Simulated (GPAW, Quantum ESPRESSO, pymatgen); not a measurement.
# How much do settings move the PBEsol cell of YPt3?

A determination of YPt3 (Journal of the Less-Common Metals 23 271 1971; from the Crystallography Open Database) has the symmetry Pm-3m by its coordinates and, in the standard setting, a = 4.0761 Å; the temperature isn't stated. Of 1 other database entry left by a screen for date, conditions and known doubts (one for each paper, copies merged, outliers from papers on other subjects dropped), 1 agrees within 0.3 % on the edges; its volume differs by -0.5 %. The runs start from another database entry of the same phase, one of these (a = 4.0690 Å). The calculations give a static lattice, without the thermal and zero-point expansion that the measured cell holds, so a cell somewhat smaller than measured can be the better one. The base settings aren't converged: a higher cutoff moves the PBEsol volume by +0.3 %. Before PBEsol is judged against this, how far do numerical settings move its result?

Program: Quantum ESPRESSO 7.5. Level of theory: plane-wave DFT, scalar-relativistic, without spin-orbit coupling; levels PBEsol, program as each step says. Results are calculated unless marked as measured.

## Step 1: The structure

It takes space group Pm-3m (No. 221, cubic). Conventional cell: a = 4.069 Å, b = 4.069 Å, c = 4.069 Å, α = 90.00°, β = 90.00°, γ = 90.00°. Nearest to Y lie 12 Pt at 2.88 Å. Nearest to Pt lie 4 Y at 2.88 Å and 8 Pt at 2.88 Å. Farther neighbours are not listed.

## Step 2: PBEsol, the base run (Quantum ESPRESSO, GBRV 1.5 ultrasoft)

PBEsol is the base level; it sets the cell against which the other runs are read. The cutoff is 544 eV.

Input file pw.in:

```
&control
  calculation = 'vc-relax'
  pseudo_dir = './'
  outdir = './tmp'
  disk_io = 'none'
  tstress = .true.
  tprnfor = .true.
  forc_conv_thr = 3.89e-04
  etot_conv_thr = 1.0e-4
  nstep = 60
/
&system
  ibrav = 0
  nat = 4
  ntyp = 2
  ecutwfc = 40
  ecutrho = 240
  occupations = 'smearing'
  smearing = 'fd'
  degauss = 0.00367
/
&electrons
  conv_thr = 2.0e-08
  mixing_beta = 0.4
  electron_maxstep = 120
/
&ions
/
&cell
  press_conv_thr = 0.15
/
ATOMIC_SPECIES
  Y 88.906 y_pbesol_v1.4.uspp.F.UPF
  Pt 195.084 pt_pbesol_v1.4.uspp.F.UPF
CELL_PARAMETERS angstrom
  4.06900000 0.00000000 0.00000000
  0.00000000 4.06900000 0.00000000
  0.00000000 0.00000000 4.06900000
ATOMIC_POSITIONS crystal
  Y 0.00000000 0.00000000 0.00000000
  Pt 0.00000000 0.50000000 0.50000000
  Pt 0.50000000 0.00000000 0.50000000
  Pt 0.50000000 0.50000000 0.00000000
K_POINTS automatic
  8 8 8 0 0 0
```

Launch:

```
$ OMP_NUM_THREADS=1 mpirun -n 4 pw.x -nk 4 -in pw.in > pw.x.log
```

The program printed:

```text
Program PWSCF v.7.5 starts

     This program is part of the open-source Quantum ESPRESSO suite
     for quantum simulation of materials; please cite
         "P. Giannozzi et al., J. Phys.:Condens. Matter 21 395502 (2009);
         "P. Giannozzi et al., J. Phys.:Condens. Matter 29 465901 (2017);
         "P. Giannozzi et al., J. Chem. Phys. 152 154105 (2020);
          URL
     in publications or presentations arising from this work. More details at

     Parallel version (MPI & OpenMP), running on       4 processor cores
     Number of MPI processes:                 4
     Threads/MPI process:                     1

     MPI processes distributed on     1 nodes
     30761 MiB available memory on the printing compute node when the environment starts

     Current dimensions of program PWSCF are:
     Max number of different atomic species (ntypx) = 10
     Max number of k-points (npk) =  40000
     Max angular momentum in pseudopotentials (lmaxx) =  4
     Message from routine setup:
     using ibrav=0 with symmetry is DISCOURAGED, use correct ibrav instead

     K-points division:     npool     =       4
     Subspace diagonalization in iterative solution of the eigenvalue problem:
     a serial algorithm will be used

     G-vector sticks info
     --------------------
     sticks:   dense  smooth     PW     G-vecs:    dense   smooth      PW
     Sum        1117     749    241                28425    15515    2721

     Using Slab Decomposition

     bravais-lattice index     =            0
     lattice parameter (alat)  =       7.6893  a.u.
     unit-cell volume          =     454.6317 (a.u.)^3
     number of atoms/cell      =            4
     number of atomic types    =            2
     number of electrons       =        59.00
     number of Kohn-Sham states=           36
     kinetic-energy cutoff     =      40.0000  Ry
     charge density cutoff     =     240.0000  Ry
     scf convergence threshold =      2.0E-08
     mixing beta               =       0.4000
     number of iterations used =            8  plain     mixing
     energy convergence thresh.=      1.0E-04
     force convergence thresh. =      3.9E-04
     press convergence thresh. =      1.5E-01
     Exchange-correlation= SLA  PW   PSX  PSC
                           (   1   4  10   8   0   0   0)
     nstep                     =           60

     celldm(1)=   7.689296  celldm(2)=   0.000000  celldm(3)=   0.000000
     celldm(4)=   0.000000  celldm(5)=   0.000000  celldm(6)=   0.000000

     crystal axes: (cart. coord. in units of alat)
               a(1) = (   1.000000   0.000000   0.000000 )
               a(2) = (   0.000000   1.000000   0.000000 )
               a(3) = (   0.000000   0.000000   1.000000 )

     reciprocal axes: (cart. coord. in units 2 pi/alat)
               b(1) = (  1.000000  0.000000  0.000000 )
               b(2) = (  0.000000  1.000000  0.000000 )
               b(3) = (  0.000000  0.000000  1.000000 )

     PseudoPot. # 1 for Y  read from file:
     ./y_pbesol_v1.4.uspp.F.UPF
     Pseudo is Ultrasoft + core correction, Zval = 11.0
     Generated by new atomic code, or converted to UPF format
     Using radial grid of  885 points,  6 beta functions with:
                l(1) =   0
                l(2) =   0
                l(3) =   1
                l(4) =   1
                l(5) =   2
                l(6) =   2
     Q(r) pseudized with  8 coefficients,  rinner =    1.200   1.200   1.200
                                                       1.200   1.200

     PseudoPot. # 2 for Pt read from file:
     ./pt_pbesol_v1.4.uspp.F.UPF
     Pseudo is Ultrasoft + core correction, Zval = 16.0
     Generated by new atomic code, or converted to UPF format
     Using radial grid of  985 points,  6 beta functions with:
                l(1) =   0
                l(2) =   0
                l(3) =   1
                l(4) =   1
[...]
Q(r) pseudized with  8 coefficients,  rinner =    1.300   1.300   1.300
                                                       1.300   1.300

     atomic species   valence    mass     pseudopotential
     Y                11.00    88.90600     Y ( 1.00)
     Pt               16.00   195.08400     Pt( 1.00)

     48 Sym. Ops., with inversion, found

   Cartesian axes

     site n.     atom                  positions (alat units)
         1        Y      tau(   1) = (   0.0000000   0.0000000   0.0000000  )
         2        Pt     tau(   2) = (   0.0000000   0.5000000   0.5000000  )
         3        Pt     tau(   3) = (   0.5000000   0.0000000   0.5000000  )
         4        Pt     tau(   4) = (   0.5000000   0.5000000   0.0000000  )

     number of k points=    35  Fermi-Dirac smearing, width (Ry)=  0.0037
     [... k-point list left out ...]

     Dense  grid:    28425 G-vectors     FFT dimensions: (  40,  40,  40)

     Smooth grid:    15515 G-vectors     FFT dimensions: (  32,  32,  32)

     Estimated max dynamical RAM per process >      56.72 MB

     Estimated total dynamical RAM >     206.05 MB

     Initial potential from superposition of free atoms

     starting charge      57.4958, renormalised to      59.0000

     negative rho (up, down):  5.365E-01 0.000E+00
     Starting wfcs are   49 randomized atomic wfcs

[...]
crystal axes: (cart. coord. in units of alat)
               a(1) = (   0.996896   0.000000   0.000000 )
               a(2) = (   0.000000   0.996896   0.000000 )
               a(3) = (   0.000000   0.000000   0.996896 )

     reciprocal axes: (cart. coord. in units 2 pi/alat)
               b(1) = (  1.003114  0.000000  0.000000 )
               b(2) = (  0.000000  1.003114  0.000000 )
               b(3) = (  0.000000  0.000000  1.003114 )

     PseudoPot. # 1 for Y  read from file:
     ./y_pbesol_v1.4.uspp.F.UPF
     Pseudo is Ultrasoft + core correction, Zval = 11.0
     Generated by new atomic code, or converted to UPF format
     Using radial grid of  885 points,  6 beta functions with:
[...]
Q(r) pseudized with  8 coefficients,  rinner =    1.200   1.200   1.200
                                                       1.200   1.200

     PseudoPot. # 2 for Pt read from file:
     ./pt_pbesol_v1.4.uspp.F.UPF
     Pseudo is Ultrasoft + core correction, Zval = 16.0
     Generated by new atomic code, or converted to UPF format
     Using radial grid of  985 points,  6 beta functions with:
[...]
l(2) =   0
                l(3) =   1
                l(4) =   1
                l(5) =   2
                l(6) =   2
     Q(r) pseudized with  8 coefficients,  rinner =    1.300   1.300   1.300
                                                       1.300   1.300

     atomic species   valence    mass     pseudopotential
     Y                11.00    88.90600     Y ( 1.00)
     Pt               16.00   195.08400     Pt( 1.00)

     48 Sym. Ops., with inversion, found

   Cartesian axes

     site n.     atom                  positions (alat units)
         1        Y      tau(   1) = (   0.0000000   0.0000000   0.0000000  )
         2        Pt     tau(   2) = (   0.0000000   0.4984480   0.4984480  )
         3        Pt     tau(   3) = (   0.4984480   0.0000000   0.4984480  )
         4        Pt     tau(   4) = (   0.4984480   0.4984480   0.0000000  )

     number of k points=    35  Fermi-Dirac smearing, width (Ry)=  0.0037
     [... k-point list left out ...]

     Dense  grid:    28353 G-vectors     FFT dimensions: (  40,  40,  40)

     Smooth grid:    15515 G-vectors     FFT dimensions: (  32,  32,  32)

     Estimated max dynamical RAM per process >      56.95 MB

     Estimated total dynamical RAM >     207.01 MB

     Initial potential from superposition of free atoms

     starting charge      57.4958, renormalised to      59.0000

[...]
Starting wfcs are   49 randomized atomic wfcs

[...]
per-process dynamical memory:    46.8 Mb

     Self-consistent Calculation

[...]
total energy              =    -724.60373250 Ry
[...]
iteration #  9     ecut=    40.00 Ry     beta= 0.40
     Davidson diagonalization with overlap
     ethr =  7.53E-09,  avg # of iterations =  2.3

[...]
total cpu time spent up to now is       32.3 secs

     total energy              =    -724.60373669 Ry
     estimated scf accuracy    <       0.00000041 Ry

     iteration # 10     ecut=    40.00 Ry     beta= 0.40
     Davidson diagonalization with overlap
     ethr =  7.03E-10,  avg # of iterations =  2.8

[...]
total cpu time spent up to now is       33.2 secs

     total energy              =    -724.60373679 Ry
     estimated scf accuracy    <       0.00000016 Ry

     iteration # 11     ecut=    40.00 Ry     beta= 0.40
     Davidson diagonalization with overlap
     ethr =  2.67E-10,  avg # of iterations =  2.1

     negative rho (up, down):  5.012E-01 0.000E+00

     total cpu time spent up to now is       34.0 secs

     total energy              =    -724.60373682 Ry
     estimated scf accuracy    <          1.5E-09 Ry

     iteration # 12     ecut=    40.00 Ry     beta= 0.40
     Davidson diagonalization with overlap
     ethr =  2.50E-12,  avg # of iterations =  4.2

     negative rho (up, down):  5.012E-01 0.000E+00

     total cpu time spent up to now is       35.1 secs

     total energy              =    -724.60373682 Ry
     estimated scf accuracy    <          3.1E-10 Ry

     iteration # 13     ecut=    40.00 Ry     beta= 0.40
     Davidson diagonalization with overlap
     ethr =  5.26E-13,  avg # of iterations =  2.7

     negative rho (up, down):  5.012E-01 0.000E+00

     total cpu time spent up to now is       35.9 secs

     End of self-consistent calculation
     [... eigenvalues left out ...]
     the Fermi energy is    19.6073 ev

!    total energy              =    -724.60373682 Ry
     estimated scf accuracy    <          7.2E-12 Ry
     smearing contrib. (-TS)   =      -0.00210273 Ry
     internal energy E=F+TS    =    -724.60163410 Ry

     The total energy is F=E-TS. E is the sum of the following terms:
     one-electron contribution =     -95.15278966 Ry
     hartree contribution      =      94.08167508 Ry
     xc contribution           =    -197.49944015 Ry
     ewald contribution        =    -526.03107936 Ry

     convergence has been achieved in  13 iterations

     negative rho (up, down):  5.012E-01 0.000E+00

     Forces acting on atoms (cartesian axes, Ry/au):

     atom    1 type  1   force =     0.00000000    0.00000000    0.00000000
     atom    2 type  2   force =     0.00000000    0.00000000    0.00000000
     atom    3 type  2   force =     0.00000000    0.00000000    0.00000000
     atom    4 type  2   force =     0.00000000    0.00000000    0.00000000

     Total force =     0.000000     Total SCF correction =     0.000000

     Computing stress (Cartesian axis) and pressure

     negative rho (up, down):  5.012E-01 0.000E+00
          total   stress  (Ry/bohr**3)                   (kbar)     P=       -0.08
  -0.00000054   0.00000000   0.00000000           -0.08        0.00        0.00
   0.00000000  -0.00000054   0.00000000            0.00       -0.08        0.00
   0.00000000   0.00000000  -0.00000054            0.00        0.00       -0.08

     Message from routine punch:
     Nothing written, as per user request (disk_io='none')

     [... timings left out ...]
=------------------------------------------------------------------------------=
   JOB DONE.
=------------------------------------------------------------------------------=
```

Wall time 37 s (4 MPI ranks of Arm Neoverse V1, shared host); peak memory 0.37 GiB.

Relaxation path:

| step | energy less that of the first step (eV) | largest force (eV/Å) | volume (Å³) |
| --- | --- | --- | --- |
| 1 | 0.0000 | 0.0000 | 67.37 |
| 2 | -0.0036 | 0.0000 | 66.75 |
| 3 | -0.0036 | 0.0000 | 66.74 |
| 4 | -0.0004 | 0.0000 | 66.74 |

| conventional cell, symmetrised | before | after | change |
| --- | --- | --- | --- |
| a (Å) | 4.069 | 4.056 | -0.3 % |
| b (Å) | 4.069 | 4.056 | -0.3 % |
| c (Å) | 4.069 | 4.056 | -0.3 % |
| volume (Å³/atom) | 16.84 | 16.69 | -0.9 % |

The relaxed structure:

```
CELL_PARAMETERS angstrom
4.05637 0.00000 0.00000
0.00000 4.05637 0.00000
0.00000 0.00000 4.05637
ATOMIC_POSITIONS crystal
Y 0.00000 0.00000 0.00000
Pt 0.00000 0.50000 0.50000
Pt 0.50000 0.00000 0.50000
Pt 0.50000 0.50000 0.00000
```

Quantum ESPRESSO ends a cell relaxation with one calculation on a basis chosen anew, whose energy isn't comparable with those of the walk. The program keeps the symmetry of the start, so no distortion to lower symmetry was tested.

Conventional cell: a = 4.0564 Å (-0.48 %); volume 16.686 Å³ an atom.

PBEsol: volume error -1.4 %.

## Step 3: PBEsol, k-mesh 4×4×4

This run takes the base input with another k-mesh, to see whether the cell has converged in Brillouin-zone sampling.

pw.in: that of step 2 with these lines changed.

```diff
@@ -44,2 +44,2 @@
 K_POINTS automatic
-  8 8 8 0 0 0
+  4 4 4 0 0 0
```

The program printed:

```text
[banner, memory and clock lines left out]
Program PWSCF v.7.5 starts

          URL

     Message from routine setup:
     using ibrav=0 with symmetry is DISCOURAGED, use correct ibrav instead

     G-vector sticks info

     bravais-lattice index     =            0
     lattice parameter (alat)  =       7.6893  a.u.
     unit-cell volume          =     454.6317 (a.u.)^3
     number of atoms/cell      =            4
[...]
Computing stress (Cartesian axis) and pressure

     negative rho (up, down):  5.008E-01 0.000E+00
          total   stress  (Ry/bohr**3)                   (kbar)     P=       -0.05
[...]
0.00000000  -0.00000033   0.00000000            0.00       -0.05        0.00
   0.00000000   0.00000000  -0.00000033            0.00        0.00       -0.05

     Message from routine punch:
     Nothing written, as per user request (disk_io='none')

     [... timings left out ...]
[key lines of the parts left out:]
!    total energy              =    -724.60246341 Ry
the Fermi energy is    19.6004 ev
convergence has been achieved in  13 iterations
```

Elapsed: 18 s, on 4 MPI ranks; peak memory 0.34 GiB.

Conventional cell: a = 4.0554 Å (-0.51 %); volume 16.674 Å³ an atom.

PBEsol, k-mesh 4×4×4: volume error -1.5 %, against -1.4 % for PBEsol; the edges move by 0.02 % at most.

## Step 4: PBEsol, cutoff 735 eV

This run takes the base input with another plane-wave cutoff, for wavefunctions and density alike. Stress converges more slowly with the basis than energy does, so cells feel a low cutoff first.

pw.in: that of step 3 with these lines changed.

```diff
@@ -15,4 +15,4 @@
   ntyp = 2
-  ecutwfc = 40
-  ecutrho = 240
+  ecutwfc = 54
+  ecutrho = 324
   occupations = 'smearing'
@@ -44,2 +44,2 @@
 K_POINTS automatic
-  4 4 4 0 0 0
+  8 8 8 0 0 0
```

The program printed:

```text
[banner, memory and clock lines left out]
Program PWSCF v.7.5 starts

          URL

     Message from routine setup:
     using ibrav=0 with symmetry is DISCOURAGED, use correct ibrav instead

     G-vector sticks info

     bravais-lattice index     =            0
     lattice parameter (alat)  =       7.6893  a.u.
     unit-cell volume          =     454.6317 (a.u.)^3
     number of atoms/cell      =            4
[...]
Computing stress (Cartesian axis) and pressure

     negative rho (up, down):  5.206E-01 0.000E+00
          total   stress  (Ry/bohr**3)                   (kbar)     P=        0.04
[...]
0.00000000   0.00000029   0.00000000            0.00        0.04        0.00
   0.00000000   0.00000000   0.00000029            0.00        0.00        0.04

     Message from routine punch:
     Nothing written, as per user request (disk_io='none')

     [... timings left out ...]
[key lines of the parts left out:]
!    total energy              =    -724.60871824 Ry
the Fermi energy is    19.5291 ev
convergence has been achieved in  13 iterations
```

Elapsed: 80 s, on 4 MPI ranks; peak memory 0.47 GiB.

Conventional cell: a = 4.0606 Å (-0.38 %); volume 16.738 Å³ an atom.

PBEsol, cutoff 735 eV: volume error -1.1 %, against -1.4 % for PBEsol; the edges move by 0.10 % at most.

(Part 1 of 2 ends here.)

[Logs are printed without paths, hosts, clocks, repeated set-up lines and the standing remarks that a program may print on its own settings, such as how far it seeks lower states.]

[Hosts, paths, dates, database ids (printed as entryN), source tags and the programs' standing remarks are cut or masked in the printed files.]

[Quantum ESPRESSO's closing line is left out.]
